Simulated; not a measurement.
# SnO2: band edges, effective masses and transport, part 2 of 3

How do electrons and holes move in SnO2? Find the band edges, their curvature and the transport coefficients against doping.

DFT PBEsol, scalar-relativistic, plane waves, PAW; PAW set soft_1.

So far, gap on the ground-state mesh (eV): step 2 (a first look on a coarse mesh) 1.86; step 3 (relaxing cell and atoms, k-mesh 9×9×9, smearing width 0.02 eV) 1.81. The relaxed cell has a = 3.211, c = 13.232 Å (conventional setting).

**6. Band mesh and path**

Transport needs the bands over the whole zone. They are solved at fixed density on 12×12×12 points, with empty bands.

Contents of input.yaml:

```yaml
crystal:
  lattice:
    - [1.6054585806, 0.9269119437, 4.4105208028]
    - [-1.6054585806, 0.9269119437, 4.4105208028]
    - [0.0, -1.8538238874, 4.4105208028]
  atoms:
    - { symbol: Sn, position: [0.5, 0.5, 0.5] }
    - { symbol: O, position: [0.2414313632, 0.2414313632, 0.2414313632] }
    - { symbol: O, position: [0.7585686368, 0.7585686368, 0.7585686368] }
kpoints:
  mp_grid: { grid: [9, 9, 9] }
  band_path:
    path:
      - [[0.0, 0.0, 0.0], [0.5, 0.5, 0.5], [0.80388871, 0.19611129, 0.5]]
      - [[0.5, -0.19611129, 0.19611129], [0.5, 0.0, 0.0], [0.0, 0.0, 0.0], [0.34805564, -0.34805564, 0.0]]
      - [[0.65194436, 0.0, 0.34805564], [0.5, 0.0, 0.5], [0.0, 0.0, 0.0]]
    npoints: 8
hamiltonian:
  xc: pbesol
  pseudopotentials: { kind: paw, paw: { folder: soft_1 }, xc_functional: pbe }
scf:
  occupations: { method: gaussian, width: 0.01 }
  n_extra_bands: 9
output:
  eigenvalues: true
  boltztrap: { nscf_kmesh: [12, 12, 12] }
basis:
  ecutwfc: 600.0
checkpoint:
  read: start.run
  write: ck
  compress: false
  write_wavefunctions: false
  write_every: 100000
```

Command:

```bash
dft run input.yaml --threads 8 --pin off --max-ram 16384MiB --backend cpu --events-out ev --progress --plain --runs-dir out
```

Numbers of over 12 decimals in the logs are rounded to 6 here.

What it wrote:

```text
Warning: checkpoint.read: basis.xc_grid differs: saved 2, current 1 (points along each axis for each point of the dense box; where the key is left out runs that use forces, runs that use the stress, dielectric runs by a finite field, finite-displacement phonons, runs of phonons.displacement_patterns under a GGA or a meta-GGA, phonons by method: dfpt, dielectric runs by the response, runs on support functions, runs on [...]
[...]
Crystal: 3 atoms, lattice volume = 39.380 Å³
Basis set: ecut = 600 eV, 1319 PW (Γ), FFT grids on a1−a3, a2−a3, a3
Bands: 22, of which v1, the nominal top of the filled ones, is band 13 counted from 1 (12 counted from 0)
Symmetry: 12 space group operations
[...]
k-points: 85 of 729
[...]
SCF iter   1: F=—  HF=-7071.126169 eV  |F-HF|=—  |Δ(HF+E_count)|=         —  Δρ=2.69e-7  dr2=2.67e-11  ethr=9.13e-8  ⟨swp⟩=3.5  Hψ=16419  notcnv=0
eigensolver tolerance schedule: the retry pair's looser diagonalisation over-reported the residual by 888114.44 of it (diagonalisation noise at an unbounded share of the residual, at the tolerance the schedule requests for it); recorded, not acted on — ethr = c·dr2/N_el stays at c = 1.0e-1
[...]
SCF iter   2: F=-7071.126169 eV  HF=-7071.126169 eV  |F-HF|=1.82e-11  |Δ(HF+E_count)|=   2.41e-8  Δρ=2.26e-7  dr2=2.80e-11  ethr=1.00e-12  ⟨swp⟩=5.7  Hψ=6969  notcnv=0
SCF 1 converged in 2 iterations: F = -7071.126169 eV  dr2 = 2.80e-11
[...]
NSCF: frozen V_eff on 59 k-points
[...]
SCF converged after 2 iterations
Free energy (F): -7071.126169 eV
[...]
Internal energy: -7071.126169 eV  (E = F + TS)
E sigma→0 (E₀):  -7071.126169 eV
Fermi energy:    8.451862 eV
[...]
--- Band table (eV; the first three rows and the last of 85) ---
  k-point 0: bands = [... 9 lower, 6.1307, 6.4739, 6.4739, 7.5332, 9.3564, 13.1099, 18.4733, 18.4733, ... 5 higher]
  k-point 1: bands = [... 9 lower, 5.8014, 6.1685, 6.6162, 7.5352, 10.1696, 13.6105, 17.5171, 18.7670, ... 5 higher]
  k-point 2: bands = [... 9 lower, 5.2413, 5.5237, 6.7243, 7.4075, 11.5946, 14.6408, 16.5055, 19.4542, ... 5 higher]
  k-point 84: bands = [... 9 lower, 5.6721, 6.0282, 6.7238, 6.7779, 11.4544, 13.7106, 18.2215, 19.0822, ... 5 higher]
```

Run time: 2 s. Hardware: 8 threads of Arm Neoverse V2, shared host; peak memory 0.42 GiB.

Electronic bands along the path, in eV, zero at the Fermi level of the run; v1 is the highest filled band, c1 the lowest empty one:

```tsv
point	v4	v3	v2	v1	c1	c2
Γ	-2.32	-1.98	-1.98	-0.92	0.91	4.66
halfway	-2.40	-1.91	-1.91	-1.87	1.89	4.79
T	-2.47	-2.47	-1.86	-1.86	2.65	4.85
halfway	-3.27	-2.36	-1.57	-1.44	4.04	6.49
H2	-4.56	-3.56	-1.32	-1.24	5.24	8.42
jump to H0	-4.56	-3.56	-1.32	-1.24	5.24	8.42
halfway	-4.58	-3.48	-1.55	-1.45	5.09	8.19
L	-4.08	-2.67	-1.79	-1.68	4.62	6.97
halfway	-3.35	-3.02	-1.71	-1.11	3.47	6.40
Γ	-2.32	-1.98	-1.98	-0.92	0.91	4.66
halfway	-4.08	-2.50	-2.23	-0.93	3.99	7.16
S0	-4.84	-3.62	-1.33	-1.26	5.27	8.41
jump to S2	-4.84	-3.62	-1.33	-1.26	5.27	8.41
halfway	-4.62	-2.52	-1.46	-0.98	4.66	6.77
F	-4.29	-2.03	-1.39	-0.90	4.16	5.92
halfway	-3.48	-2.52	-1.56	-0.94	3.43	5.85
Γ	-2.32	-1.98	-1.98	-0.92	0.91	4.66
```

The electronic bands as a text plot (rows in eV, shown from -7.7 to 4.7 only; labels by their first letter):

```
    4.4 |           +         +++      +      +      +++++      +
    3.9 |          +             +          ++            +
    3.4 |       +++               ++       +               ++
    2.9 |     ++                    +                        +
    2.3 |   ++                            +
    1.8 |  +                         +                        +
    1.3 | +                           + ++                     +
    0.8 |+                             +                        +
    0.3 |
   -0.2 |
   -0.8 |                           ************     ************
   -1.3 |**        *********    ****            ***********
   -1.8 |***********       ****************    ***     *   ******
   -2.3 |************                ***  *****      ** *********
   -2.8 |     *****  *      *********** **    *     *         **
   -3.3 |       ** *  ***  *      ** *    *    *   *       ****
   -3.8 |         * **   **   ****  *      ***  ***      **  *
   -4.4 |    ***   *  ***  ***   ***        ***      ****  **
   -4.9 |****   **  *    ***    *     ****    *******     *   ***
   -5.4 |            ****   ****    **    *        ***  **   *
   -5.9 |         *               **       *          **   **
   -6.4 |          *             *          **            *
   -6.9 |           *           *             *          *
   -7.4 |            ***********               **********
         Γ    T        H|H    L        Γ         S|S   F        Γ
```

On this path the gap is indirect, 1.80 eV, with the valence top between Γ and S0 and the conduction bottom at Γ. The least direct gap is 1.82 eV.

**7. Locating the extrema**

An extremum need not lie on a mesh point. Small steps around each candidate give slope and curvature, and a Newton step moves towards the true extremum.

input.yaml, the sections that differ from step 6:

```yaml
kpoints:
  mp_grid: { grid: [9, 9, 9] }
output:
  eigenvalues: true
  eigenstates:
    kpoints:
      - [0.0, 0.083333333, -0.083333333]
      - [0.024581767, 0.058751566, -0.083333333]
      - [0.01419229, 0.097525623, -0.111717913]
      - [0.067531107, 0.15086444, -0.015802227]
      - [0.027417399, 0.075986864, -0.103404262]
      - [0.00734647, 0.055915935, -0.063262405]
      - [0.065133638, 0.113703103, -0.03558163]
      - [-0.030369769, 0.018199696, -0.131085037]
      - [0.057787168, 0.141120501, -0.055652559]
      - [-0.037716239, 0.045617094, -0.151155966]
      - [-0.024581767, 0.1079151, -0.083333333]
      - [-0.01419229, 0.069141044, -0.054948754]
      - [-0.067531107, 0.015802227, -0.15086444]
      - [-0.027417399, 0.090679803, -0.063262405]
      - [-0.00734647, 0.110750732, -0.103404262]
      - [-0.065133638, 0.052963564, -0.131085037]
      - [0.030369769, 0.148466971, -0.03558163]
      - [-0.057787168, 0.025546165, -0.111014108]
      - [0.037716239, 0.121049572, -0.015510701]
# crystal, hamiltonian, scf, basis, checkpoint: as in step 6
```

What it wrote:

```text
[...]
Crystal: 3 atoms, lattice volume = 39.380 Å³
Basis set: ecut = 600 eV, 1319 PW (Γ), FFT grids on a1−a3, a2−a3, a3
Bands: 22, of which v1, the nominal top of the filled ones, is band 13 counted from 1 (12 counted from 0)
Symmetry: 12 space group operations
[...]
k-points: 85 of 729
[...]
SCF iter   2: F=-7071.126169 eV  HF=-7071.126169 eV  |F-HF|=1.82e-11  |Δ(HF+E_count)|=   2.41e-8  Δρ=2.26e-7  dr2=2.80e-11  ethr=1.00e-12  ⟨swp⟩=5.7  Hψ=6969  notcnv=0
SCF 1 converged in 2 iterations: F = -7071.126169 eV  dr2 = 2.80e-11
[...]
SCF converged after 2 iterations
Free energy (F): -7071.126169 eV
[...]
Internal energy: -7071.126169 eV  (E = F + TS)
E sigma→0 (E₀):  -7071.126169 eV
Fermi energy:    8.451862 eV
[...]
--- Band table (eV; the first three rows and the last of 85) ---
  k-point 0: bands = [... 9 lower, 6.1307, 6.4739, 6.4739, 7.5332, 9.3564, 13.1099, 18.4733, 18.4733, ... 5 higher]
  k-point 1: bands = [... 9 lower, 5.8014, 6.1685, 6.6162, 7.5352, 10.1696, 13.6105, 17.5171, 18.7670, ... 5 higher]
  k-point 2: bands = [... 9 lower, 5.2413, 5.5237, 6.7243, 7.4075, 11.5946, 14.6408, 16.5055, 19.4542, ... 5 higher]
  k-point 84: bands = [... 9 lower, 5.6721, 6.0282, 6.7238, 6.7779, 11.4544, 13.7106, 18.2215, 19.0822, ... 5 higher]
```

It took 0.93 s on 8 threads; peak memory 0.42 GiB; 5.2 s of CPU time.

**8. Locating the extrema**

input.yaml, the sections that differ from step 7:

```yaml
output:
  eigenvalues: true
  eigenstates:
    kpoints:
      - [0.0, 0.074469654, -0.074469654]
      - [0.008193922, 0.066275731, -0.074469654]
      - [0.004730763, 0.079200417, -0.08393118]
      - [0.022510369, 0.096980023, -0.051959285]
      - [0.009139133, 0.07202083, -0.081159963]
      - [0.002448823, 0.065330521, -0.067779344]
      - [0.021711213, 0.08459291, -0.058552419]
      - [-0.010123256, 0.052758441, -0.090386888]
      - [0.019262389, 0.093732043, -0.065242729]
      - [-0.01257208, 0.061897574, -0.097077198]
      - [-0.008193922, 0.082663576, -0.074469654]
      - [-0.004730763, 0.06973889, -0.065008127]
      - [-0.022510369, 0.051959285, -0.096980023]
      - [-0.009139133, 0.076918477, -0.067779344]
      - [-0.002448823, 0.083608786, -0.081159963]
      - [-0.021711213, 0.064346397, -0.090386888]
      - [0.010123256, 0.096180866, -0.058552419]
      - [-0.019262389, 0.055207264, -0.083696579]
      - [0.01257208, 0.087041733, -0.05186211]
# crystal, kpoints, hamiltonian, scf, basis, checkpoint: as in step 7
```

What it wrote:

```text
[...]
Crystal: 3 atoms, lattice volume = 39.380 Å³
Basis set: ecut = 600 eV, 1319 PW (Γ), FFT grids on a1−a3, a2−a3, a3
Bands: 22, of which v1, the nominal top of the filled ones, is band 13 counted from 1 (12 counted from 0)
Symmetry: 12 space group operations
[...]
k-points: 85 of 729
[...]
--- Band table (eV; the first three rows and the last of 85) ---
  k-point 0: bands = [... 9 lower, 6.1307, 6.4739, 6.4739, 7.5332, 9.3564, 13.1099, 18.4733, 18.4733, ... 5 higher]
  k-point 1: bands = [... 9 lower, 5.8014, 6.1685, 6.6162, 7.5352, 10.1696, 13.6105, 17.5171, 18.7670, ... 5 higher]
  k-point 2: bands = [... 9 lower, 5.2413, 5.5237, 6.7243, 7.4075, 11.5946, 14.6408, 16.5055, 19.4542, ... 5 higher]
  k-point 84: bands = [... 9 lower, 5.6721, 6.0282, 6.7238, 6.7779, 11.4544, 13.7106, 18.2215, 19.0822, ... 5 higher]
[key lines of the parts left out:]
SCF converged after 2 iterations
Free energy (F): -7071.126169 eV
Fermi energy:    8.451862 eV
```

It took 0.94 s on 8 threads; peak memory 0.43 GiB.

**9. Effective masses**

Central differences along 13 directions give the curvature at each extremum. Two step lengths are used, which the caption names.

input.yaml, the sections that differ from step 8:

```yaml
output:
  eigenvalues: true
  eigenstates:
    kpoints:
      - [0.0, 0.0, 0.0]
      - [0.002044133, -0.002044133, 0.0]
      - [0.001180181, 0.001180181, -0.002360362]
      - [0.005615649, 0.005615649, 0.005615649]
      - [0.002279935, -0.000610907, -0.001669028]
      - [0.000610907, -0.002279935, 0.001669028]
      - [0.005416284, 0.002525443, 0.003970864]
      - [-0.002525443, -0.005416284, -0.003970864]
      [... 151 more points cut here ...]
# crystal, kpoints, hamiltonian, scf, basis, checkpoint: as in step 8
```

What it wrote:

```text
[...]
Crystal: 3 atoms, lattice volume = 39.380 Å³
Basis set: ecut = 600 eV, 1319 PW (Γ), FFT grids on a1−a3, a2−a3, a3
Bands: 22, of which v1, the nominal top of the filled ones, is band 13 counted from 1 (12 counted from 0)
Symmetry: 12 space group operations
[...]
k-points: 85 of 729
[...]
SCF iter   2: F=-7071.126169 eV  HF=-7071.126169 eV  |F-HF|=1.82e-11  |Δ(HF+E_count)|=   2.41e-8  Δρ=2.26e-7  dr2=2.80e-11  ethr=1.00e-12  ⟨swp⟩=5.7  Hψ=6969  notcnv=0
SCF 1 converged in 2 iterations: F = -7071.126169 eV  dr2 = 2.80e-11
[...]
SCF converged after 2 iterations
Free energy (F): -7071.126169 eV
[...]
Internal energy: -7071.126169 eV  (E = F + TS)
E sigma→0 (E₀):  -7071.126169 eV
Fermi energy:    8.451862 eV
[...]
--- Band table (eV; the first three rows and the last of 85) ---
  k-point 0: bands = [... 9 lower, 6.1307, 6.4739, 6.4739, 7.5332, 9.3564, 13.1099, 18.4733, 18.4733, ... 5 higher]
  k-point 1: bands = [... 9 lower, 5.8014, 6.1685, 6.6162, 7.5352, 10.1696, 13.6105, 17.5171, 18.7670, ... 5 higher]
  k-point 2: bands = [... 9 lower, 5.2413, 5.5237, 6.7243, 7.4075, 11.5946, 14.6408, 16.5055, 19.4542, ... 5 higher]
  k-point 84: bands = [... 9 lower, 5.6721, 6.0282, 6.7238, 6.7779, 11.4544, 13.7106, 18.2215, 19.0822, ... 5 higher]
```

The job ended after 1.6 s (8 threads; peak memory 0.42 GiB; 11 s of CPU time).

This step gave:

```yaml
gap: 1.798 eV
least_direct_gap_at_the_extrema: 1.823 eV
```

Principal masses from central differences at 0.008 and 0.03 1/Å; none where several bands meet, where no mass tensor could be fitted or where the gap at the point is too small for a parabola. Band extrema:

```tsv
band	point	k1	k2	k3	valleys in the zone	degeneracy	E - E_VBM (eV)	direct gap there (eV)	m1 (m_e)	m2 (m_e)	m3 (m_e)	DOS mass of one valley (m_e)	conductivity mass (m_e)	non-parabolicity (1/eV)
conduction	Γ	0	0	0	1	1	1.798	1.823	0.246	0.246	0.285	0.258	0.257	-
valence	Γ-S_0 0.20	0	0.0713	-0.0713	6	1	0	2.732	-	-	-	-	-	-
valence	F	0	-0.5	-0.5	3	1	-0.0098	5.063	0.712	9.32	54.9	7.14	1.96	-
```

Cartesian directions of the cell. Directional masses, by row:

```tsv
band	point	branch from the edge	offset from the edge (eV)	m along 100 (m_e)	m along 010 (m_e)	m along 001 (m_e)	m along 110 (m_e)	m along 101 (m_e)	m along 011 (m_e)	m along 111 (m_e)
conduction	Γ	1	0	0.246	0.246	0.285	0.246	0.264	0.264	0.257
valence	Γ-S_0 0.20	1	0	12.9	7.41	0.726	17.8	1.88	1.55	3.45
valence	F	1	0	3.54	5.99	0.923	3.07	0.84	1.09	0.899
```

Band alignment, in eV, zero at the valence-band maximum:

```tsv
	energy (eV)
conduction Γ	1.80
valence Γ-S_0 0.20	0.00
valence F	-0.01
```

The refined gap is 1.798 eV, 11 meV under the value on the ground-state mesh, which misses an extremum.

[end of part 2 of 3]

[Launcher and loader lines and one remark on files are left out of these logs.]

[Logs are printed without paths, hosts, clocks, repeated set-up lines and the standing remarks that a program may print on its own settings, such as how far it seeks lower states.]

[Hosts, paths, dates, database ids (printed as entryN), source tags and the programs' standing remarks are cut or masked in the printed files.]
